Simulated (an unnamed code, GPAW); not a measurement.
**Accuracy in the optics of Cu3SeI (model structure)**

Settings are changed, step by step, from a base run on Cu3SeI (model structure). The structure is a model built here, which may or may not match a known phase. It was built so: All Ag replaced by Cu and S replaced by Se in the R3 structure of Ag3SI. The cell is first relaxed with the unnamed code.

Main program and level: GPAW 26.7.0; DFT, PBE, plane-wave PAW (GPAW data sets), scalar-relativistic, RPA, optical limit.

## Step 1: The structure

Symmetry: R3, No. 146, trigonal system. The conventional cell has a = 6.664 Å, b = 6.664 Å, c = 8.162 Å, α = 90.00°, β = 90.00°, γ = 120.00°. Nearest to I lie 6 Cu at 2.93 to 3.06 Å. Se has 6 Cu at 2.44 to 2.46 Å nearest. Nearest to Cu lie 2 Se at 2.44 to 2.46 Å and 4 Cu at 2.92 to 3.01 Å and 2 I at 2.93 to 3.06 Å. All Ag replaced by Cu and S replaced by Se in the R3 structure of Ag3SI. Farther neighbours and most contacts between anions are not listed.

## Step 2: Relaxation

The structure was built or cut out here, so it is relaxed before any spectrum is computed.

This step: DFT, PBE, plane-wave PAW, default files, scalar-relativistic, relaxation (unnamed code).

input.yaml reads:

```yaml
crystal:
  lattice:
    - [3.3322015189, 1.9238474423, 2.7207311512]
    - [-3.3322015189, 1.9238474423, 2.7207311512]
    - [0.0, -3.8476948896, 2.7207311476]
  atoms:
    - { symbol: I, position: [0.5, 0.5, 0.5] }
    - { symbol: Se, position: [0.0319, 0.0319, 0.0319] }
    - { symbol: Cu, position: [0.8895, 0.0175, 0.53] }
    - { symbol: Cu, position: [0.0175, 0.53, 0.8895] }
    - { symbol: Cu, position: [0.53, 0.8895, 0.0175] }
kpoints:
  mp_grid: { grid: [5, 5, 5] }
scf:
  occupations: { method: fermi_dirac, width: 0.05 }
hamiltonian:
  xc: pbe
output:
  forces: true
  stress: true
relax:
  f_tol: 0.02
  max_steps: 50
  cell: {}
```

On the command line:

```
$ dft run input.yaml --threads 1 --pin off --max-ram 4096MiB --backend cpu --events-out ev --progress --plain --runs-dir out
```

Numbers of over 12 decimals in the logs are rounded to 6 here.

What it wrote:

```text
Engine: dft, x86_64-unknown-linux-gnu
Pseudopotentials: kind: paw
Pseudopotential: I, paw, valence charge 17, recommended cutoff 420 eV (normal), I.paw
Pseudopotential: Se, paw, valence charge 16, recommended cutoff 420 eV (normal), Se.paw
Pseudopotential: Cu, paw, valence charge 19, recommended cutoff 420 eV (normal), Cu.paw
Functional definition: PBE
  parameter kappa = 0.804
[...]
cell:  # Å, volume = 97.0890 Å³
    - [3.222843, 1.860709, 2.698367]
    - [-3.222843, 1.860709, 2.698367]
    - [-4.651845752676424e-18, -3.721419, 2.698367]
  atoms:
    - { symbol: I, position: [0.501749, 0.501749, 0.501749] }
    - { symbol: Se, position: [0.055037, 0.055037, 0.055037] }
    - { symbol: Cu, position: [0.842146, 0.016183, 0.553785] }
    - { symbol: Cu, position: [0.016183, 0.553785, 0.842146] }
    - { symbol: Cu, position: [0.553785, 0.842146, 0.016183] }
[key lines of the parts left out:]
SCF converged after 8 iterations
Free energy (F): -32857.539059 eV
Fermi energy:    11.491714 eV
P = ⅓ Tr σ = 0.0018 GPa (0.018 kbar)
```

Wall time 61 s (1 thread of Intel Xeon 6975P-C (Granite Rapids), shared host); peak memory 0.45 GiB.

Step by step:

```csv
step,energy less that of the first step (eV),largest force component (eV/Å),pressure (GPa),volume (Å³)
1,0.0000,0.3830,-2.22,104.65
2,-0.1883,0.3452,-0.55,99.74
3,-0.2870,0.1265,1.47,94.75
4,-0.3007,0.0520,-0.67,98.13
5,-0.3026,0.0786,-0.19,97.77
6,-0.3051,0.0445,-0.05,97.11
7,-0.3055,0.0183,0.02,97.07
8,-0.3055,0.0124,-0.02,97.09
9*,-0.3021,0.0121,0.00,97.09
```

Relaxation steps marked * repeat the geometry before them on a plane-wave basis chosen anew for their cell, so energy and pressure can jump there.

Forces are held to the 3 operations that the run works with; a distortion that breaks them can't arise in this run.

```csv
"conventional cell, symmetrised",before,after,change
a (Å),6.664,6.446,-3.3 %
b (Å),6.664,6.446,-3.3 %
c (Å),8.162,8.095,-0.8 %
volume (Å³/atom),20.93,19.42,-7.2 %
```

The atoms that moved most (Å, as changes of fractional coordinates times the final cell):

```csv
atom,dx,dy,dz,length
Cu3,-0.148,-0.179,-0.067,0.242
Cu5,0.229,-0.039,-0.067,0.242
Cu4,-0.081,0.218,-0.067,0.242
Se2,0.000,0.000,0.187,0.187
I1,0.000,0.000,0.014,0.014
```

The relaxed structure:

```xyz
5
Lattice="3.2228 1.8607 2.6984 -3.2228 1.8607 2.6984 0.0000 -3.7214 2.6984" Properties=species:S:1:pos:R:3 pbc="T T T"
I     0.0000    0.0000    4.0617
Se    0.0000    0.0000    0.4455
Cu    2.6620   -0.4638    3.8104
Cu   -1.7326   -2.0734    3.8104
Cu   -0.9293    2.5372    3.8104
```

The relaxation ends with a largest force component of 0.012 eV/Å and a pressure of 0.00 GPa.

## Step 3: Ground state

First the ground state: is it a metal or has it a gap?

This step: DFT, PBE, plane-wave PAW (GPAW data sets), scalar-relativistic, ground state (GPAW 26.7.0).

gs.py reads:

```python
from ase import Atoms
from ase.dft.bandgap import bandgap
from gpaw import GPAW, PW, FermiDirac

atoms = Atoms(['I', 'Se', 'Cu', 'Cu', 'Cu'],
              cell=[[3.222843269498, 1.860709427529, 2.698367413920],
                    [-3.222843269498, 1.860709427529, 2.698367413920],
                    [0.000000000000, -3.721418860074, 2.698367410461]],
              scaled_positions=[[0.501749332200, 0.501749332200, 0.501749332200],
                                [0.055036963300, 0.055036963300, 0.055036963300],
                                [0.842146438300, 0.016182691700, 0.553784574600],
                                [0.016182691700, 0.553784574600, 0.842146438300],
                                [0.553784574600, 0.842146438300, 0.016182691700]],
              pbc=[True, True, True])
atoms.calc = GPAW(mode=PW(450), xc='PBE', kpts={'size': (5, 5, 5), 'gamma': True},
                  occupations=FermiDirac(0.05), maxiter=150, txt='gs.txt')
print('energy (eV)', atoms.get_potential_energy())
print('Fermi level (eV)', atoms.calc.get_fermi_level())
print('valence electrons', atoms.calc.get_number_of_electrons())
print('gap (eV)', bandgap(atoms.calc, output=None)[0])
print('direct gap (eV)', bandgap(atoms.calc, direct=True, output=None)[0])
atoms.calc.write('gs.gpw')
```

On the command line:

```
$ OMP_NUM_THREADS=1 python gs.py
```

What it wrote:

```text
__  _  _
 | _ |_)|_||  |
 |__||  | ||/\| - 26.7.0

Versions:
  Python: 3.12.14
  ASE:    3.29.0
  Numpy:  2.5.5
  Scipy:  1.18.1
  Libxc:  7.0.0

Input parameters:
  mode=PW(ecut=450.000000),
  kpts=MonkhorstPack(size=(5, 5, 5), gamma=True),
  maxiter=150,
  occupations=Occupations(name='fermi-dirac', width=0.05, fixmagmom=False),
  xc=XC(name='PBE')

Diagonalizing LCAO Hamiltonian
Converting LCAO to pw mode

[...]
|         30 |        13.487 |     0.000 |
|         31 |        15.293 |     0.000 |

Gap: 0.642 eV
Transition (v -> c):
  (s=0, k=10, n=22, [0.40, 0.00, -0.40]) -> (s=0, k=0, n=23, [0.00, 0.00, 0.00])
Direct/indirect transitions are different
Direct gap: 0.835 eV
Transition at: (s=0, k=0, n=22, [0.00, 0.00, 0.00])

--- standard output ---
energy (eV) -15.935917
Fermi level (eV) 6.583432
valence electrons 46.0
gap (eV) 0.641822
direct gap (eV) 0.835353
[key lines of the parts left out:]
Converged in 9 steps
Free energy:     -15.935951
dipole moment: (-0.000000, 0.000000, -31.698200)  # |e|*Ang
```

Numbers from this step:

```
energy                 : -15.94 eV
Fermi energy           : 6.583 eV
gap on the k-mesh      : 0.6418 eV
direct gap on the mesh : 0.8354 eV
electrons              : 46
```

There is a gap, 0.64 eV on this mesh (points off the mesh can give less), so no carriers' term is needed.

## Step 4: Bands for the response

The response needs many more empty bands than the density does.

This step: DFT, PBE, plane-wave PAW (GPAW data sets), scalar-relativistic, bands at fixed density (GPAW 26.7.0).

nscf.py reads:

```python
from ase.dft.bandgap import bandgap
from gpaw import GPAW, FermiDirac

calc = GPAW('gs.gpw').fixed_density(kpts={'size': (6, 6, 6), 'gamma': True}, nbands=62, convergence={'bands': 56},
                                    occupations=FermiDirac(0.001), txt='nscf.txt')
print('gap (eV)', bandgap(calc, output=None)[0])
print('direct gap (eV)', bandgap(calc, direct=True, output=None)[0])
print('top band over the Fermi level (eV)', min(calc.get_eigenvalues(kpt=k)[55] for k in range(len(calc.get_ibz_k_points()))) - calc.get_fermi_level())
calc.write('full.gpw', mode='all')
```

On the command line:

```
$ OMP_NUM_THREADS=1 python nscf.py
```

What it wrote:

```text
Diagonalizing LCAO Hamiltonian
Converting LCAO to pw mode
convergence criteria:
- Maximum integral of absolute [eigenst]ate change: 4e-08 eV^2 / valence electron
maximum number of iterations: 150

SCF iterations
|iter     |      energy | eigst |  dens |
|iter:   1||             | +3.03 |       |
|iter:   2||             | +1.85 |       |
|iter:   3||             | +0.70 |       |
[...]
|iter:  14||             | -6.48 |       |
|iter:  15||             | -7.03 |       |
|iter:  16||             | -7.47c|       |
SCF steps: 16
  __  _  _
 | _ |_)|_||  |
 |__||  | ||/\| - 26.7.0

Versions:
  Python: 3.12.14
  ASE:    3.29.0
  Numpy:  2.5.5
  Scipy:  1.18.1
  Libxc:  7.0.0

Input parameters:
  mode=PW(ecut=450.000000),
  convergence={'bands': 56},
  gpts=array([24, 24, 24]),
  kpts=MonkhorstPack(size=(6, 6, 6), gamma=True),
  maxiter=150,
  nbands=62,
  occupations=Occupations(name='fermi-dirac', width=0.001, fixmagmom=False),
  parallel={},
  xc=XC(name='PBE')

--- standard output ---
gap (eV) 0.640892
direct gap (eV) 0.835353
top band over the Fermi level (eV) 21.762942
```

Read-outs, printed or worked out from the files:

| Quantity | Value |
| --- | --- |
| gap on the k-mesh | 0.6409 eV |

## Step 5: Dielectric function, RPA

Local fields let the induced charge screen the field inside the cell, which as a rule lowers ε, most along directions where the density is uneven.

This step: DFT, PBE, plane-wave PAW (GPAW data sets), scalar-relativistic, RPA, optical limit (GPAW 26.7.0).

df.py reads:

```python
from gpaw.response.df import DielectricFunction

df = DielectricFunction('full.gpw', frequencies={'type': 'nonlinear', 'domega0': 0.03, 'omega2': 8},
                        ecut=30,
                        eta=0.2,
                        nbands=56,
                        txt='df.txt')
for direction in ['x', 'z']:
    df.get_dielectric_function(xc='RPA', direction=direction, filename=f'df_{direction}.csv')
```

On the command line:

```
$ OMP_NUM_THREADS=1 python df.py
```

What it wrote:

```text
Using integrator: PointIntegrator
NonLinearFrequencyDescriptor(from 0.000 to 39.395 eV, 433 points)
Nonperiodic BCs:  [False False False]
Using integrator: PointIntegrator
NonLinearFrequencyDescriptor(from 0.000 to 39.395 eV, 433 points)
Nonperiodic BCs:  [False False False]

Calculating chi0 body with:
    Ground state adapter containing:
    Number of spins: 1
    Number of kpoints: 216
    Number of irreducible kpoints: 40
    Number of completely occupied states: 23
    Number of partially occupied states: 23

    Linear response parametrization:
    q_c: [0.0, 0.0, 0.0]
[...]
Calculating chi0 optical extensions with:
    Ground state adapter containing:
    Number of spins: 1
    Number of kpoints: 216
    Number of irreducible kpoints: 40
    Number of completely occupied states: 23
    Number of partially occupied states: 23

    Linear response parametrization:
    Number of frequency points: 433
    Planewave cutoff: 30.0
    Number of bands: 56
    Number of planewaves: 33
    Broadening (eta): 0.2
Integrating chi0 head and wings.

Symmetries of q_c:
    Direct symmetries (Uq -> q): 3
    Indirect symmetries (TUq -> q): 3
In total 6 allowed symmetries.

40 groups of equivalent kpoints. 81.481481% reduction.

Integral kind: spectral function wings
```

Numbers from this step:

* electronic dielectric constant ε∞, mean over x, y and z (by symmetry where fewer were run): 11.93

Sum at mesh points, not converged in k; values under the direct gap are tails of Lorentzian lines. The Im ε by photon energy; read off at these points:

```csv
photon energy (eV),E ∥ x,E ∥ z
0.00,0,0
0.50,0.516,0.796
1.00,1.62,2.27
1.50,4.90,4.29
2.00,5.67,7.68
2.50,7.65,12.6
2.78,9.89,13.6
3.00,10.8,11.7
3.14,11.0,10.5
3.50,10.4,7.95
4.00,10.4,7.48
4.50,8.97,7.10
5.00,7.60,7.30
5.50,7.47,7.70
6.00,6.58,8.69
6.50,5.93,6.70
7.00,4.92,5.45
7.50,4.08,4.14
8.00,4.00,3.74
8.50,3.41,3.09
9.00,3.24,2.87
9.50,2.81,2.61
10.00,2.48,2.22
10.50,2.06,2.00
11.00,1.82,1.79
11.50,1.54,1.67
12.00,1.43,1.50
12.50,1.35,1.32
13.00,1.15,1.14
13.50,1.05,1.01
14.00,0.971,0.937
14.50,0.882,0.854
15.00,0.795,0.794
15.50,0.744,0.708
16.00,0.690,0.700
16.50,0.664,0.623
17.00,0.629,0.610
17.50,0.545,0.588
18.00,0.510,0.581
18.50,0.492,0.500
19.00,0.483,0.489
19.50,0.467,0.486
20.00,0.446,0.459
20.50,0.418,0.434
21.00,0.396,0.428
21.50,0.375,0.406
```

The Im ε (E ∥ x) has its highest peak at 3.14 eV. 

## Step 6: Bootstrap kernel with scissors of 1.5 eV

A long-range kernel whose strength is iterated with ε.

This step: DFT, PBE, plane-wave PAW (GPAW data sets), scalar-relativistic, linear-response TDDFT with the bootstrap kernel, optical limit (GPAW 26.7.0).

df.py reads:

```python
from gpaw.response.df import DielectricFunction

df = DielectricFunction('full.gpw', frequencies={'type': 'nonlinear', 'domega0': 0.03, 'omega2': 8},
                        ecut=30,
                        eta=0.2,
                        nbands=56,
                        eshift=1.5,
                        txt='df.txt')
for direction in ['x']:
    df.get_dielectric_function(xc='Bootstrap', direction=direction, filename=f'df_{direction}.csv')
```

On the command line:

```
$ OMP_NUM_THREADS=1 python df.py
```

What it wrote:

```text
Using integrator: PointIntegrator
NonLinearFrequencyDescriptor(from 0.000 to 39.395 eV, 433 points)
Nonperiodic BCs:  [False False False]
Using integrator: PointIntegrator
NonLinearFrequencyDescriptor(from 0.000 to 39.395 eV, 433 points)
Nonperiodic BCs:  [False False False]

Calculating chi0 body with:
    Ground state adapter containing:
    Number of spins: 1
    Number of kpoints: 216
    Number of irreducible kpoints: 40
    Number of completely occupied states: 23
    Number of partially occupied states: 23

    Linear response parametrization:
    q_c: [0.0, 0.0, 0.0]
[...]
Calculating chi0 optical extensions with:
    Ground state adapter containing:
    Number of spins: 1
    Number of kpoints: 216
    Number of irreducible kpoints: 40
    Number of completely occupied states: 23
    Number of partially occupied states: 23

    Linear response parametrization:
    Number of frequency points: 433
    Planewave cutoff: 30.0
    Number of bands: 56
    Number of planewaves: 33
    Broadening (eta): 0.2
Integrating chi0 head and wings.

Symmetries of q_c:
    Direct symmetries (Uq -> q): 3
    Indirect symmetries (TUq -> q): 3
In total 6 allowed symmetries.

40 groups of equivalent kpoints. 81.481481% reduction.

Integral kind: spectral function wings
```

Numbers from this step:

```
electronic dielectric constant ε∞ along x : 9.143
```

The sum runs over mesh points 0.23 Å⁻¹ apart with no interpolation, so peaks are partly noise of the mesh and static values carry its error.

The runs together. Table of Im ε by photon energy; read off at these points:

```csv
photon energy (eV),base run,bootstrap kernel with scissors of 1.5 eV
0.00,0,0
0.50,0.516,0.0845
1.00,1.62,0.192
1.50,4.90,0.376
2.00,5.67,0.920
2.50,7.65,2.38
3.00,10.8,7.03
3.14,11.0,8.50
3.50,10.4,7.51
4.00,10.4,10.1
4.50,8.97,13.0
5.00,7.60,11.4
5.50,7.47,10.7
6.00,6.58,8.93
6.50,5.93,7.45
7.00,4.92,7.27
7.50,4.08,6.29
8.00,4.00,5.56
8.50,3.41,4.59
9.00,3.24,3.89
9.50,2.81,3.78
10.00,2.48,3.24
10.50,2.06,3.07
11.00,1.82,2.66
11.50,1.54,2.36
12.00,1.43,1.96
12.50,1.35,1.74
13.00,1.15,1.49
13.50,1.05,1.38
14.00,0.971,1.30
14.50,0.882,1.11
15.00,0.795,1.02
15.50,0.744,0.948
16.00,0.690,0.862
16.50,0.664,0.779
17.00,0.629,0.732
17.50,0.545,0.680
18.00,0.510,0.656
18.50,0.492,0.621
19.00,0.483,0.540
19.50,0.467,0.507
20.00,0.446,0.490
20.50,0.418,0.481
21.00,0.396,0.466
21.50,0.375,0.446
```

ε∞ along x goes from 11.6 to 9.14. Kernel and scissors change together here, so their effects are mixed.

## Step 7: ALDA kernel

ALDA on top of RPA lets exchange and correlation respond too.

This step: DFT, PBE, plane-wave PAW (GPAW data sets), scalar-relativistic, linear-response TDDFT with the ALDA kernel, optical limit (GPAW 26.7.0).

df.py reads:

```python
from gpaw.response.df import DielectricFunction

df = DielectricFunction('full.gpw', frequencies={'type': 'nonlinear', 'domega0': 0.03, 'omega2': 8},
                        ecut=30,
                        eta=0.2,
                        nbands=56,
                        txt='df.txt')
for direction in ['x']:
    df.get_dielectric_function(xc='ALDA', direction=direction, filename=f'df_{direction}.csv')
```

On the command line:

```
$ OMP_NUM_THREADS=1 python df.py
```

What it wrote:

```text
Using integrator: PointIntegrator
NonLinearFrequencyDescriptor(from 0.000 to 39.395 eV, 433 points)
Nonperiodic BCs:  [False False False]
Using integrator: PointIntegrator
NonLinearFrequencyDescriptor(from 0.000 to 39.395 eV, 433 points)
Nonperiodic BCs:  [False False False]

Calculating chi0 body with:
    Ground state adapter containing:
    Number of spins: 1
    Number of kpoints: 216
    Number of irreducible kpoints: 40
    Number of completely occupied states: 23
    Number of partially occupied states: 23

    Linear response parametrization:
    q_c: [0.0, 0.0, 0.0]
[...]
Calculating chi0 optical extensions with:
    Ground state adapter containing:
    Number of spins: 1
    Number of kpoints: 216
    Number of irreducible kpoints: 40
    Number of completely occupied states: 23
    Number of partially occupied states: 23

    Linear response parametrization:
    Number of frequency points: 433
    Planewave cutoff: 30.0
    Number of bands: 56
    Number of planewaves: 33
    Broadening (eta): 0.2
Integrating chi0 head and wings.

Symmetries of q_c:
    Direct symmetries (Uq -> q): 3
    Indirect symmetries (TUq -> q): 3
In total 6 allowed symmetries.

40 groups of equivalent kpoints. 81.481481% reduction.

Integral kind: spectral function wings
```

This step gave:

- electronic dielectric constant ε∞ along x: 11.75

The runs together. Table of Im ε by photon energy; read off at these points:

```csv
photon energy (eV),base run,ALDA kernel
0.00,0,0
0.50,0.516,0.519
1.00,1.62,1.63
1.50,4.90,4.94
2.00,5.67,5.69
2.50,7.65,7.70
3.00,10.8,10.9
3.14,11.0,11.1
3.50,10.4,10.5
4.00,10.4,10.5
4.50,8.97,9.14
5.00,7.60,7.76
5.50,7.47,7.67
6.00,6.58,6.80
6.50,5.93,6.13
7.00,4.92,5.06
7.50,4.08,4.24
8.00,4.00,4.14
8.50,3.41,3.54
9.00,3.24,3.34
9.50,2.81,2.87
10.00,2.48,2.52
10.50,2.06,2.09
11.00,1.82,1.84
11.50,1.54,1.56
12.00,1.43,1.45
12.50,1.35,1.37
13.00,1.15,1.15
13.50,1.05,1.06
14.00,0.971,0.976
14.50,0.882,0.889
15.00,0.795,0.803
15.50,0.744,0.756
16.00,0.690,0.702
16.50,0.664,0.681
17.00,0.629,0.635
17.50,0.545,0.555
18.00,0.510,0.527
18.50,0.492,0.505
19.00,0.483,0.500
19.50,0.467,0.478
20.00,0.446,0.448
20.50,0.418,0.419
21.00,0.396,0.395
21.50,0.375,0.374
```

ε∞ along x goes from 11.6 to 11.8.

(Continued in part 2 of 2.)

[Machine, clock and banner lines and Python warnings are left out of the logs.]

[Logs are printed without paths, hosts, clocks, repeated set-up lines and the standing remarks that a program may print on its own settings, such as how far it seeks lower states.]

[Hosts, paths, dates, database ids (printed as entryN), source tags and the programs' standing remarks are cut or masked in the printed files.]
